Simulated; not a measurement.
# Bilayer TaSeS: surface electronic structure, part 3 of 5

How far below the vacuum do the levels of bilayer TaSeS lie, and where along the normal do they sit? Spin–orbit coupling is left out of the bands unless a step names it.

DFT, LDA, plane-wave PAW, default files, scalar-relativistic.

So far, work function, upper face (eV): step 3 (relaxing the atoms) 5.32.

**4. Bands by layer (continued)**

A(k,E), bottom over k along the path and E. Zero: Fermi level.

Ten even steps from '_' (0.03 eV⁻¹) to '@' (2.23 eV⁻¹), each cell a mean:
```
..::========--::..________________..::--++********####==::..
++++::......::--::::..________..::--++##**==::::::--==##**++
%%++--::::::::::--::::......::--++**==::..____________..==%%
==++++==------====++==::::::==++--..__________________::--==
__....--====------++####++##++::..__________________..::..__
________..::::::::::::**@@**==----::..____________::::..____
____________________..++##**::....::--::........::::________
________________..::++++::==++--......::::------::__________
____________..::--++**--::::++++++==--::::::::::..__________
________..::----++==::..__..::----==++++++======--..________
____..::--::--======::______..==--::--::::::::::====::..____
::------::====::--....::..::....--....::::......::======--::
##**====++==::--::......::......::--....::------::--====**##
++++****==--::--------++++++==----++==------------==++**++++
..::--------==--::::----::::--::::::==------------------::..
--==--::--++--::::::..______..::::::::==----------::..::==--
++==--------------::..______....::----::::..::::::::----==++
----------::..........................::::..............::--
..........____......____________........::..________..::....
__________________..............__________::::::::::::..____
____________________________________________......__________
____________________________________________________________
```
Columns: k along the path (Å⁻¹) from 0 to 2.89; rows upwards: E (eV) from -7.7 to 2.44.

Peaks of A(k,E) at the labelled points: for each region the eleven nearest the zero at most, each over 6 % of that point's highest, and the highest may be left out; weight and spread sum the levels within three half widths or 0.3 eV, so near peaks share levels. Peaks of the spectral function, the first 40 of 84 rows:

| point | weight on | E (eV) | A (1/eV) | weight near the peak | rms spread of levels (eV) |
| --- | --- | --- | --- | --- | --- |
| K | total | -5.24 | 5.263 | 6 | 0.246 |
| K | total | -3.32 | 5.672 | 6 | 0.231 |
| K | total | 1.24 | 5.699 | 5 | 0.216 |
| K | total | 1.74 | 3.295 | 5 | 0.295 |
| K | top | -5.22 | 2.405 | 1.811 | 0.172 |
| K | top | -3.66 | 1.67 | 1.975 | 0.231 |
| K | top | -3.3 | 1.864 | 1.975 | 0.231 |
| K | top | 1.22 | 2.363 | 1.952 | 0.203 |
| K | top | 1.88 | 1.308 | 1.578 | 0.287 |
| K | middle | -5.62 | 2.873 | 2.524 | 0.177 |
| K | middle | -3.28 | 1.949 | 2.089 | 0.244 |
| K | middle | 1.28 | 1.043 | 0.918 | 0.218 |
| K | middle | 1.76 | 0.658 | 0.951 | 0.294 |
| K | bottom | -5.04 | 1.781 | 1.447 | 0.214 |
| K | bottom | -3.42 | 2.025 | 1.932 | 0.208 |
| K | bottom | 1.26 | 2.307 | 2.127 | 0.225 |
| K | bottom | 1.72 | 1.372 | 2.393 | 0.284 |
| Γ | total | -6.76 | 1.692 | 1 | 0 |
| Γ | total | -5.62 | 1.754 | 1 | 0 |
| Γ | total | -3.84 | 6.295 | 4 | 0.042 |
| Γ | total | -3.12 | 2.155 | 1 | 0 |
| Γ | total | -1.5 | 2.024 | 1 | 0 |
| Γ | total | -0.34 | 6.313 | 8 | 0.252 |
| Γ | total | 0.02 | 7.954 | 9 | 0.295 |
| Γ | total | 0.96 | 2.202 | 1 | 0 |
| Γ | top | -6.76 | 0.503 | 0.29 | 0 |
| Γ | top | -5.62 | 0.831 | 0.486 | 0 |
| Γ | top | -3.8 | 2.708 | 1.691 | 0.026 |
| Γ | top | -3.14 | 0.664 | 0.261 | 0 |
| Γ | top | -1.52 | 0.629 | 0.311 | 0 |
| Γ | top | 0.04 | 3.229 | 3.094 | 0.275 |
| Γ | top | 0.94 | 0.651 | 0.723 | 0.293 |
| Γ | middle | -6.76 | 0.646 | 0.39 | 0 |
| Γ | middle | -5.62 | 0.347 | 0.184 | 0 |
| Γ | middle | -3.86 | 1.86 | 1.171 | 0.038 |
| Γ | middle | -3.12 | 0.696 | 0.335 | 0 |
| Γ | middle | -1.5 | 0.687 | 0.335 | 0 |
| Γ | middle | -0.38 | 2.49 | 2.535 | 0.233 |
| Γ | middle | 0 | 1.786 | 2.809 | 0.297 |
| Γ | middle | 0.96 | 0.925 | 0.478 | 0 |

The DOS has structure finer than the step of the table below, so its rows give means over 1 eV, whole bins alone (the curve runs from -16.9 to 3.38 eV). Peaks (eV: height): total -13.0: 8.62, -5.3: 6.05, -3.7: 11.2, 2.4: 6.08; Ta 5d -3.7: 3.71, 0.1: 2.72, 2.1: 4.48, 2.4: 4.87; S 3p -6.0: 1.54, -5.3: 2.27, -3.7: 4.19, -2.2: 1.74; Se 4p -5.4: 1.92, -3.7: 2.78, -2.9: 2.00, -2.2: 2.85; S 3s -13.0: 3.92.

* holds the states left over by the projection beside any projected weight of its own. Table of DOS by E, zero at the Fermi level; means over each step; 7 of 8 lines; values in states/eV/cell:

| E (eV) | total | Ta 5d | S 3p | Se 4p | S 3s | Se 4s | Ta 6s |
| --- | --- | --- | --- | --- | --- | --- | --- |
| -16 | 0 | 0 | 0 | 0 | 0 | 0 | 3.2e-6 |
| -15 | 0.419 | 0.00242 | 0.00474 | 0.00594 | 0.105 | 0.166 | 0.133 |
| -14 | 2.06 | 0.130 | 0.0279 | 0.0436 | 0.597 | 0.939 | 0.302 |
| -13 | 5.51 | 0.626 | 0.0508 | 0.0534 | 2.41 | 2.16 | 0.151 |
| -12 | 0.0184 | 8.3e-4 | 2.1e-4 | 1.2e-4 | 0.0108 | 0.00614 | 1.2e-4 |
| -11 | 0 | 0 | 0 | 0 | 0 | 0 | 0 |
| -10 | 0 | 0 | 0 | 0 | 0 | 0 | 0 |
| -9 | 0 | 0 | 0 | 0 | 0 | 0 | 0 |
| -8 | 0 | 0 | 0 | 0 | 0 | 0 | 0 |
| -7 | 0.611 | 0.145 | 0.201 | 0.173 | 0.00878 | 0.00680 | 0.0711 |
| -6 | 3.01 | 0.657 | 1.10 | 0.875 | 0.0469 | 0.0463 | 0.245 |
| -5 | 4.47 | 1.01 | 1.65 | 1.39 | 0.0811 | 0.0770 | 0.172 |
| -4 | 7.11 | 2.26 | 2.74 | 1.73 | 0.0930 | 0.0857 | 0.0762 |
| -3 | 4.03 | 0.800 | 1.24 | 1.73 | 0.0755 | 0.0638 | 0.0345 |
| -2 | 3.92 | 0.690 | 1.15 | 1.90 | 0.0335 | 0.0420 | 0.0208 |
| -1 | 1.51 | 0.636 | 0.360 | 0.441 | 0.0126 | 0.0131 | 0.0146 |
| 0 | 2.85 | 1.93 | 0.402 | 0.373 | 0.0193 | 0.0179 | 0.0273 |
| 1 | 3.04 | 1.93 | 0.416 | 0.555 | 0.00823 | 0.00985 | 0.0280 |
| 2 | 4.77 | 3.64 | 0.345 | 0.507 | 0.0126 | 0.0115 | 0.136 |

This run's widths, added to any smearing of the DOS itself: Gaussian 0.3 eV, Lorentzian 0.1 eV plus 0.03 an eV of depth. The intensity by binding energy, zero at the Fermi level; values in % of the maximum within 13 eV:

```csv
binding energy (eV),21.2 eV,60 eV,1486.7 eV,8047.8 eV
-1,0.755,0.684,0.849,0.623
0,25.3,17.8,25.5,18.6
1,18.2,15.0,19.0,13.4
2,34.4,33.0,39.2,26.1
3,39.0,38.8,44.3,30.2
4,82.2,82.6,84.2,55.8
5,43.9,51.1,45.2,30.4
6,28.0,23.5,32.9,23.8
7,5.26,4.75,6.48,4.99
8,0.939,1.13,1.46,1.25
9,0.476,0.838,1.15,1.14
10,0.299,0.957,1.42,1.55
11,0.208,1.69,2.60,2.99
12,-,6.47,9.59,10.9
13,-,56.5,88.1,103
14,-,13.3,30.9,43.5
15,-,3.20,8.27,12.2
16,-,0.960,1.95,2.61
```

Maxima picked by a test of local sharpness, so broad peaks and shoulders can be missing; peaks within 0.45 eV of a curve's cut are left out. Valence peaks, by row:

| photon energy (eV) | binding energy (eV) | height (% of the maximum within 13 eV) | main shell | its share (%) |
| --- | --- | --- | --- | --- |
| 21.2 | 4.85 | 44.45 | Ta 5d | 51.42 |
| 21.2 | 3.75 | 100 | Ta 5d | 61.19 |
| 21.2 | 2.25 | 42.95 | Ta 5d | 44.11 |
| 21.2 | 0.2 | 37.33 | Ta 5d | 85.71 |
| 60 | 13 | 56.91 | S 3s | 84.09 |
| 60 | 4.85 | 52.66 | S 3p | 70.07 |
| 60 | 3.75 | 100 | S 3p | 60.54 |
| 60 | 2.25 | 40.56 | S 3p | 68.42 |
| 60 | 0.25 | 26.88 | Ta 5d | 69.03 |
| 1487 | 13.1 | 89.96 | S 3s | 54.85 |
| 1487 | 5.25 | 46.02 | Ta 5d | 45.77 |
| 1487 | 3.8 | 100 | Ta 5d | 58.18 |
| 1487 | 2.3 | 49.64 | Se 4p | 40.84 |
| 1487 | 0.25 | 37.71 | Ta 5d | 82 |
| 8048 | 13.1 | 107.2 | Se 4s | 54.86 |
| 8048 | 5.3 | 32.45 | Ta 5d | 47.04 |
| 8048 | 3.8 | 65 | Ta 5d | 64.91 |
| 8048 | 2.3 | 33.83 | Se 4p | 44.09 |
| 8048 | 0.2 | 27.34 | Ta 5d | 84.1 |

From the Fermi level. Planar mean, electrostatic potential against z:

| z (Å) | planar mean, electrostatic potential (eV) |
| --- | --- |
| 0.0 | 5.15 |
| 0.5 | 5.08 |
| 1.0 | 5.01 |
| 1.5 | 4.97 |
| 2.0 | 4.97 |
| 2.5 | 4.97 |
| 3.0 | 4.97 |
| 3.5 | 4.97 |
| 4.0 | 4.97 |
| 4.5 | 4.97 |
| 5.0 | 4.97 |
| 5.5 | 4.95 |
| 6.0 | 4.85 |
| 6.5 | 4.39 |
| 7.0 | 2.27 |
| 7.5 | -2.91 |
| 8.0 | -4.40 |
| 8.5 | -5.52 |
| 9.0 | -8.05 |
| 9.5 | -15.0 |
| 10.0 | -12.4 |
| 10.5 | -7.89 |
| 11.0 | -7.29 |
| 11.5 | -4.11 |
| 12.0 | 2.22 |
| 12.5 | 2.28 |
| 13.0 | -2.67 |
| 13.5 | -4.37 |
| 14.0 | -5.49 |
| 14.5 | -7.57 |
| 15.0 | -14.6 |
| 15.5 | -13.0 |
| 16.0 | -7.78 |
| 16.5 | -7.30 |
| 17.0 | -4.42 |
| 17.5 | 2.52 |
| 18.0 | 4.75 |
| 18.5 | 5.21 |
| 19.0 | 5.30 |
| 19.5 | 5.32 |
| 20.0 | 5.32 |
| 20.5 | 5.32 |
| 21.0 | 5.32 |
| 21.5 | 5.32 |
| 22.0 | 5.32 |
| 22.5 | 5.32 |
| 23.0 | 5.32 |
| 23.5 | 5.31 |
| 24.0 | 5.23 |

The intensity has structure finer than the step of the table below, so its rows give means over 1 eV, whole bins alone (the curve runs from -16.9 to 1.38 eV). Peaks (eV: height): S K-beta -3.8: 99.8; S K-beta, E along x -3.8: 103; S K-beta, E along y -3.8: 103; S K-beta, E along z -3.8: 93.1; S L2,3 -13.0: 99.8.

Shapes are the site's partial DOS without matrix elements, which overweights lines from ligand s bands. Table of intensity by emission energy less the core level's binding energy, zero at the Fermi level; means over each step; 7 of 11 lines; values in % of the unpolarised maximum:

```
emission energy less the core level's binding energy (eV)  S K-beta  S K-beta, E along x  S K-beta, E along y  S K-beta, E along z  S L2,3  Ta L-beta5  Se K-beta valence
                                                      -16     0.429                0.398                0.398                0.491    1.81        11.8               2.30
                                                      -15     0.760                0.652                0.652                0.974    7.98        15.6               3.11
                                                      -14      1.48                 1.24                 1.24                 1.96    33.0        19.8               4.15
                                                      -13      1.88                 1.44                 1.44                 2.77    80.3        22.3               4.77
                                                      -12      1.15                0.997                0.997                 1.46    13.1        22.6               5.02
                                                      -11      1.13                 1.10                 1.10                 1.18    2.45        22.7               5.87
                                                      -10      1.52                 1.53                 1.53                 1.50    1.09        25.0               7.77
                                                       -9      2.37                 2.42                 2.42                 2.28   0.634        30.4               11.4
                                                       -8      4.69                 4.84                 4.84                 4.40   0.453        40.2               18.8
                                                       -7      16.6                 17.3                 17.3                 15.0   0.813        54.9               34.2
                                                       -6      45.3                 46.8                 46.8                 42.3    2.44        72.8               57.1
                                                       -5      65.3                 67.0                 67.0                 61.8    3.59        89.7               78.0
                                                       -4      90.0                 92.5                 92.5                 85.2    4.25        99.0               93.5
                                                       -3      64.2                 61.8                 61.8                 69.1    3.59        96.5               99.1
                                                       -2      45.5                 42.5                 42.5                 51.4    1.68        86.5               85.6
                                                       -1      21.8                 19.3                 19.3                 26.6   0.731        74.3               55.5
                                                        0      11.3                 9.04                 9.04                 14.7   0.601        60.0               31.3
```

Sums over each group's atoms; left-over states aren't shared out by site. Site centres, by row:

```
       group  element  shell  occupied states  centre of occupied part (eV)  centre up to the window's top (eV)
     layer 1        S     3s            1.744                        -12.19                              -12.01
     layer 1        S     3p            4.368                        -3.803                               -3.16
     layer 2       Ta     6s           0.6188                        -9.286                              -7.422
     layer 2       Ta     5d            3.902                        -4.292                              -1.342
     layer 3       Se     4s            1.809                        -12.52                              -12.31
     layer 3       Se     4p            4.256                        -3.774                              -3.058
other layers        S     3s             1.74                        -12.37                              -12.11
other layers        S     3p            4.378                        -4.132                              -3.503
other layers       Ta     6s           0.6177                        -9.326                              -7.547
other layers       Ta     5d            3.918                        -4.271                              -1.336
other layers       Se     4s            1.811                        -12.47                              -12.28
other layers       Se     4p            4.281                        -3.532                                -2.8
```

Shapes are the site's partial DOS without matrix elements, which overweights lines from ligand s bands. Emission peaks, by row:

```csv
line,energy (eV),height (%)
S K-beta,-3.85,100
"S K-beta, E along x",-3.85,103.4
"S K-beta, E along y",-3.85,103.4
"S K-beta, E along z",-3.85,93.19
"S L2,3",-13.05,100
"S L2,3",-3.75,5.095
Ta L-beta5,-3.75,100
Se K-beta valence,-3.1,100
"Se K-beta valence, E along x",-3.25,96.16
"Se K-beta valence, E along y",-3.25,96.16
"Se K-beta valence, E along z",-2.95,108.1
Se L3-N1,-13.25,100
```

The spectra weight each projected shell by its atomic cross section (Dirac–Hartree–Slater) and angular factor, for unpolarised light with the analyser at 60° from the beam. Broadening, on top of any smearing of the DOS itself: a Gaussian of 0.3 eV and a Lorentzian of 0.1 eV plus 0.03 times the binding energy (full widths), Fermi edge at 300 K. Each atom is damped by exp[−depth/(λ cos θ)], θ = 75° from the normal, λ from the universal curve. The files freeze Ta 4f, so the spectra stop above those lines. Curves are cut 10 eV under the photon energy, above any shell that the free atom's threshold puts out of reach, or at the lower edge of the window: 11.2 eV at 21.2 eV, 16.9 eV at 60 eV, 16.9 eV at 1486.7 eV and 16.9 eV at 8047.8 eV. A star in tables and legends marks shells that hold the states left over by the projection (1.0 % of the filled ones), a stand-in for orbitals that the files don't project on. Dipole terms alone, which is rough above 3 keV; no background, satellites or final-state effects.

How the area divides among the shells (%):

| shell | 21.2 eV | 60 eV | 1486.7 eV | 8047.8 eV |
| --- | --- | --- | --- | --- |
| S 3s | 0.0 | 21.4 | 18.7 | 16.4 |
| S 3p | 27.4 | 47.7 | 11.6 | 2.1 |
| Ta 6s | 0.0 | 0.1 | 1.2 | 3.9 |
| Ta 5d | 56.8 | 29.2 | 38.7 | 32.9 |
| Se 4s | 0.0 | 0.7 | 12.0 | 29.4 |
| Se 4p | 15.6 | 0.7 | 17.7 | 14.9 |

Regions along c: top from 14.4 to 20.6 Å, middle from 10.3 to 14.4 Å, bottom from 4.0 to 10.3 Å.

States with weight above 0.08 nearest the zero at K of the zone, within the window kept, -6.8 to 2.5 eV (levels that the program groups as degenerate share a row):

| E (eV) | weight, total | weight, top | weight, middle | weight, bottom |
| --- | --- | --- | --- | --- |
| -3.44 | 1.00 | 0.13 | 0.19 | 0.68 |
| -3.31 | 1.00 | 0.25 | 0.40 | 0.35 |
| -3.27 | 1.00 | 0.55 | 0.32 | 0.13 |
| -3.07 | 1.00 | 0.25 | 0.52 | 0.22 |
| 1.13 | 1.00 | 0.29 | 0.18 | 0.53 |
| 1.17 | 1.00 | 0.61 | 0.14 | 0.25 |
| 1.30 | 1.00 | 0.49 | 0.19 | 0.32 |
| 1.34 | 1.00 | 0.25 | 0.20 | 0.54 |
| 1.74 | 1.00 | 0.32 | 0.20 | 0.48 |
| 1.95 | 1.00 | 0.52 | 0.21 | 0.27 |

States with weight above 0.08 nearest the zero at Γ of the zone, within the window kept, -6.8 to 2.5 eV (levels that the program groups as degenerate share a row):

```csv
E (eV),"weight, total","weight, top","weight, middle","weight, bottom"
-3.89,2.00,0.18,0.81,1.00
-3.80,2.00,1.51,0.35,0.14
-3.11,1.00,0.26,0.34,0.40
-1.52,1.00,0.31,0.34,0.35
-0.55,2.00,0.42,0.92,0.66
-0.33,2.00,0.47,0.92,0.60
0.02,2.00,0.78,0.34,0.87
0.05,2.00,0.95,0.35,0.69
0.36,1.00,0.47,0.27,0.26
0.97,1.00,0.26,0.48,0.27
```

States with weight above 0.08 nearest the zero at M of the zone, within the window kept, -6.8 to 2.5 eV (levels that the program groups as degenerate share a row):

```csv
E (eV),"weight, total","weight, top","weight, middle","weight, bottom"
-3.96,1.00,0.22,0.63,0.14
-3.74,1.00,0.59,0.27,0.13
-3.19,1.00,0.28,0.25,0.46
-2.22,1.00,0.28,0.32,0.41
-1.97,1.00,0.23,0.38,0.40
-1.59,1.00,0.22,0.44,0.34
-1.07,1.00,0.47,0.22,0.31
-0.85,1.00,0.33,0.43,0.24
2.17,1.00,0.01,0.08,0.91
2.18,1.00,0.95,0.04,0.01
```

The largest force component on a free atom is 0.129 eV/Å. The relaxation held a dispersion term that this run leaves out, so the two needn't agree; the term doesn't enter the levels. At the Fermi level the DOS is 3.62 states/eV a cell, and on the broadened curves Ta 5d holds 71 % of the total there.

The run (SCF, states at listed k-points, fields at the nuclei and DOS, LDA, TaSeS, 6 atoms, k-mesh 12×12×1, cutoff 420 eV) took 15 s on 4 threads of Intel Xeon Platinum 8375C at 2.90GHz (Ice Lake), shared host.

(Part 3 of 5 ends here.)

[Logs are printed without paths, hosts, clocks, repeated set-up lines and the standing remarks that a program may print on its own settings, such as how far it seeks lower states.]

[Hosts, paths, dates, database ids (printed as entryN), source tags and the programs' standing remarks are cut or masked in the printed files.]

[Maps of the electrostatic potential energy from the program leave out the sawtooth potential of an applied field or a dipole correction, so their vacuum need not be flat; work functions include it.]
